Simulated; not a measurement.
# Cost against accuracy in the optics of ZnH2O2 (model structure), part 2 of 2

How far do the settings move the optical read-outs of ZnH2O2 (model structure)? The cell was made here by substitution or stacking, whether or not such a phase is known.

DFT, PBE, plane-wave PAW, default files, scalar-relativistic, independent-particle optical response without local fields.

So far. Step 4 (Functional PBEsol): The static polarisability goes from 0.941 to 0.964 Å, the least direct gap goes from 2.36 to 2.39 eV, the onset goes from 3.11 to 3.17 eV and the strongest peak, at 9.24 eV before, now lies at 10.8 eV (another peak of like height takes the lead), at about the same cost. Step 5 (Open boundary along the normal): The static polarisability stays at 0.941 Å, the least direct gap hardly moves (2.365 to 2.367 eV) and the onset stays at 3.11 eV, at 1.7 times the base run's time.

## Step 7: Line width, 0.03 eV

The broadening is typed; it stands in for lifetimes and for the finite mesh, and it sets peak heights.

input.yaml reads:

```yaml
crystal:
  lattice:
    - [3.236634531, 0.0002152719, 0.0]
    - [1.6185036964, 2.8029000906, 0.0]
    - [0.0, 0.0, 18.99]
  atoms:
    - { symbol: Zn, position: [0.3333, 0.3333, 0.5] }
    - { symbol: O, position: [2.484e-05, 2.484e-05, 0.5542344244] }
    - { symbol: O, position: [0.66657516, 0.66657516, 0.4457655756] }
    - { symbol: H, position: [0.9996658342, 0.9996658342, 0.6051684385] }
    - { symbol: H, position: [0.6669341658, 0.6669341658, 0.3948315615] }
kpoints:
  mp_grid: { grid: [9, 9, 1] }
scf:
  occupations: { method: fixed }
hamiltonian:
  xc: pbe
  pseudopotentials: { kind: paw }
output:
  optics:
    e_range: [0, 12]
    de: 0.05
    sigma: 0.03
    nscf_kmesh: { grid: [14, 14, 1] }
    bands: { spectra_wanted_up_to: 12 }
```

Launch:

```console
$ dft run input.yaml --threads 4 --pin off --max-ram 8192MiB --backend cpu --events-out ev --progress --plain --runs-dir out
```

Numbers of over 12 decimals in the logs are rounded to 6 here.

Log:

```text
[...]
Crystal: 5 atoms, lattice volume = 172.270 Å³
Basis set: ecut = 420 eV, 3447 PW (Γ)
Bands: 18, of which v1, the nominal top of the filled ones, is band 13 counted from 1 (12 counted from 0)
[...]
k-points: 25 of 81
[...]
SCF 1 converged in 10 iterations: F = -4486.219508 eV  dr2 = 2.51e-13
[...]
SCF converged after 10 iterations
Free energy (F): -4486.219508 eV
[...]
Fermi energy:    -2.033283 eV
[...]
(head of the table of spectra)
# eps_inf(xx yy zz) = 1.622611 1.622600 1.560001
# eps_inf_bands = all
# eps_inf_summed_bands(xx yy zz) = 1.553173 1.553162 1.498606
# eps_inf_completed(xx yy zz) = 1.622611 1.622600 1.560001
# k_sum = mesh_cells
# eps2_relative_error = 0.0013
# eps_inf_relative_error = 0.0051
# f_sum_n_eff(xx yy zz) = 7.476488 7.476148 9.326744 of n_electrons = 26.000000
# f_sum_n_eff_momentum_only(xx yy zz) = 7.372422 7.372442 9.139388
# n_bands = 38
# n_bands_set_by = photon_energy
# valid_up_to_ev = 16.368926
# evaluated_top_ev = 40.000000
# all_electron_strengths = true
# band_completion = completed
# lanczos_steps = 10
# wanted_up_to_ev = 12.000000
# change_inside_cells = 0.0007 (estimated)
```

Wall time 14 s (4 threads of Intel Xeon 6975P-C (Granite Rapids), shared host); peak memory 1 GiB.

Numbers from this step:

| Quantity | Value |
| --- | --- |
| static polarisability along x | 0.9409 Å |
| onset (0.5 % absorbance, or the direct gap if higher) | 3.117 eV |
| strongest absorbance peak | 9.436 eV |
| peak absorbance | 6.581 % |
| least direct gap on the mesh | 2.365 eV |
| bands summed | 38 |
| spectra valid up to | 16.37 eV |
| program's estimate of the k-sum error in Im epsilon | 0.13 % |
| electrons in the f-sum | 7.476 |

The runs together. Absorbance of the free sheet against photon energy; read off at these points:

```
photon energy (eV)  base run (%)  line width, 0.03 eV (%)
             2.250             0                        0
             2.500        0.0828                   0.0829
             2.750         0.186                    0.186
             3.000         0.264                    0.265
             3.250         0.875                    0.854
             3.400          2.29                     2.33
             3.500          2.17                     2.17
             3.750          1.83                     1.83
             4.000          1.54                     1.55
             4.250          1.34                     1.34
             4.500          1.19                     1.18
             4.750          1.06                     1.06
             5.000          1.18                     1.10
             5.250          1.60                     1.60
             5.500          1.48                     1.47
             5.750          1.40                     1.40
             6.000          1.40                     1.40
             6.250          2.42                     2.42
             6.500          2.81                     2.92
             6.750          2.20                     2.19
             7.000          3.29                     3.29
             7.250          3.10                     3.12
             7.500          3.07                     3.04
             7.750          3.08                     3.07
             8.000          3.65                     3.69
             8.250          4.08                     4.05
             8.500          5.62                     5.75
             8.750          5.31                     5.28
             9.000          5.83                     5.82
             9.250          6.50                     6.52
             9.450          6.45                     6.56
             9.500          6.03                     6.05
             9.750          5.38                     5.40
            10.000          5.49                     5.52
            10.250          5.78                     5.92
            10.500          4.85                     4.80
            10.750          5.54                     5.66
            10.850          6.45                     6.55
            11.000          5.99                     5.88
            11.250          5.16                     5.12
            11.500          5.29                     5.18
            11.550          5.72                     5.76
            11.750          4.78                     4.79
            12.000          4.90                     4.91
```

The static polarisability stays at 0.941 Å, the least direct gap stays at 2.36 eV, the onset hardly moves (3.114 to 3.117 eV) and the strongest peak goes from 9.24 to 9.44 eV, at about the same cost.

## Step 8: Functional LDA

Another local or semilocal functional on the same cell shows how much of the result is the choice of functional.

This step: DFT, LDA, plane-wave PAW, default files, scalar-relativistic, independent-particle optical response without local fields.

Edit input.yaml of step 7 so:

```diff
@@ -16,3 +16,3 @@
 hamiltonian:
-  xc: pbe
+  xc: lda
   pseudopotentials: { kind: paw }
@@ -22,3 +22,3 @@
     de: 0.05
-    sigma: 0.03
+    sigma: 0.05
     nscf_kmesh: { grid: [14, 14, 1] }
```

Log:

```text
[...]
Crystal: 5 atoms, lattice volume = 172.270 Å³
Basis set: ecut = 420 eV, 3447 PW (Γ)
Bands: 18, of which v1, the nominal top of the filled ones, is band 13 counted from 1 (12 counted from 0)
[...]
k-points: 25 of 81
[...]
SCF 1 converged in 10 iterations: F = -4388.409050 eV  dr2 = 4.43e-13
[...]
SCF converged after 10 iterations
Free energy (F): -4388.409050 eV
[...]
Fermi energy:    -2.283844 eV
[...]
(head of the table of spectra)
# eps_inf(xx yy zz) = 1.657409 1.657403 1.571643
# eps_inf_bands = all
# eps_inf_summed_bands(xx yy zz) = 1.589548 1.589544 1.511387
# eps_inf_completed(xx yy zz) = 1.657409 1.657403 1.571643
# k_sum = mesh_cells
# eps2_relative_error = 0.0012
# eps_inf_relative_error = 0.0050
# f_sum_n_eff(xx yy zz) = 7.652483 7.652385 9.425286 of n_electrons = 26.000000
# f_sum_n_eff_momentum_only(xx yy zz) = 7.579528 7.579186 9.243222
# n_bands = 38
# n_bands_set_by = photon_energy
# valid_up_to_ev = 16.461575
# evaluated_top_ev = 39.800000
# all_electron_strengths = true
# band_completion = completed
# lanczos_steps = 10
# wanted_up_to_ev = 12.000000
# change_inside_cells = 0.0007 (estimated)
```

The job ended after 13 s (4 threads; peak memory 1 GiB).

Numbers from this step:

- static polarisability along x: 0.9935 Å
- onset (0.5 % absorbance, or the direct gap if higher): 3.195 eV
- strongest absorbance peak: 10.87 eV
- peak absorbance: 6.914 %
- least direct gap on the mesh: 2.361 eV
- spectra valid up to: 16.46 eV
- program's estimate of the k-sum error in Im epsilon: 0.12 %
- electrons in the f-sum: 7.652

The runs together. Table of absorbance of the free sheet by photon energy; read off at these points:

```
photon energy (eV)  base run (%)  functional LDA (%)
             2.250             0                   0
             2.500        0.0828              0.0876
             2.750         0.186               0.197
             3.000         0.264               0.285
             3.250         0.875               0.970
             3.400          2.29                2.66
             3.500          2.17                2.50
             3.750          1.83                2.13
             4.000          1.54                1.83
             4.250          1.34                1.58
             4.500          1.19                1.41
             4.750          1.06                1.27
             5.000          1.18                1.16
             5.250          1.60                1.80
             5.500          1.48                1.74
             5.750          1.40                1.64
             6.000          1.40                1.61
             6.250          2.42                2.29
             6.500          2.81                3.07
             6.750          2.20                2.41
             7.000          3.29                3.51
             7.250          3.10                3.37
             7.500          3.07                3.27
             7.750          3.08                3.50
             8.000          3.65                3.71
             8.250          4.08                4.77
             8.500          5.62                6.24
             8.750          5.31                6.00
             8.950          5.76                6.69
             9.000          5.83                6.60
             9.250          6.50                6.06
             9.500          6.03                5.57
             9.750          5.38                5.51
            10.000          5.49                5.56
            10.250          5.78                5.32
            10.500          4.85                5.45
            10.750          5.54                5.39
            10.850          6.45                6.85
            11.000          5.99                6.15
            11.250          5.16                5.67
            11.500          5.29                4.75
            11.550          5.72                4.50
            11.750          4.78                4.61
            12.000          4.90                5.41
```

The static polarisability goes from 0.941 to 0.993 Å, the least direct gap stays at 2.36 eV, the onset goes from 3.11 to 3.19 eV and the strongest peak, at 9.24 eV before, now lies at 10.9 eV (another peak of like height takes the lead), at about the same cost.

## Step 9: Runs side by side

Missteps, static runs and runs along another axis are left out of this table.

Times are for 4 threads of Intel Xeon 6975P-C (Granite Rapids), shared host. The runs compared:

```
no.                             run  static polarisability along x (Å)  onset (0.5 % absorbance, or the direct gap if higher) (eV)  least direct gap on the mesh (eV)  time  memory (GiB)
  1                        spectrum                             0.9409                                                       3.114                              2.365  12 s           1.0
  2               functional PBEsol                             0.9640                                                       3.174                              2.392  12 s           1.0
  3  open boundary along the normal                             0.9406                                                       3.109                              2.367  20 s           1.4
  4             line width, 0.03 eV                             0.9409                                                       3.117                              2.365  14 s          1.00
  5                  functional LDA                             0.9935                                                       3.195                              2.361  13 s           1.0
```

## Step 10: Results

* static polarisability along x: 0.941 Å
* onset (0.5 % absorbance, or the direct gap if higher): 3.11 eV
* strongest absorbance peak: 9.24 eV
* peak absorbance: 6.50 %

**Reading.** The static polarisability, missteps apart, moves most in “functional LDA” (+6 %) and “functional PBEsol” (+2 %). It changes by under 1 % in “open boundary along the normal” and “line width, 0.03 eV”. The absorbance passes 0.5 % only at 3.11 eV, 0.75 eV above the least direct gap: the lowest transitions are weak or forbidden for this polarisation, or few states take part. Across the runs of step 9 the static polarisability along x runs from 0.941 Å (open boundary along the normal) to 0.993 Å (functional LDA), while the wall time spans a factor of 1.7. Excitons and phonon-assisted transitions are missing, and so are local fields; PBE gaps are as a rule too small, which pulls the onset down and the polarisability up. In the base run ε includes the program's bounded estimate of what the bands above those summed add. In the base run the cell is 19.0 Å high, and the in-plane polarisability is (ε − 1) times that height over 4π; a run in another cell uses its own height.

[Logs are printed without paths, hosts, clocks, repeated set-up lines and the standing remarks that a program may print on its own settings, such as how far it seeks lower states.]

[Hosts, paths, dates, database ids (printed as entryN), source tags and the programs' standing remarks are cut or masked in the printed files.]
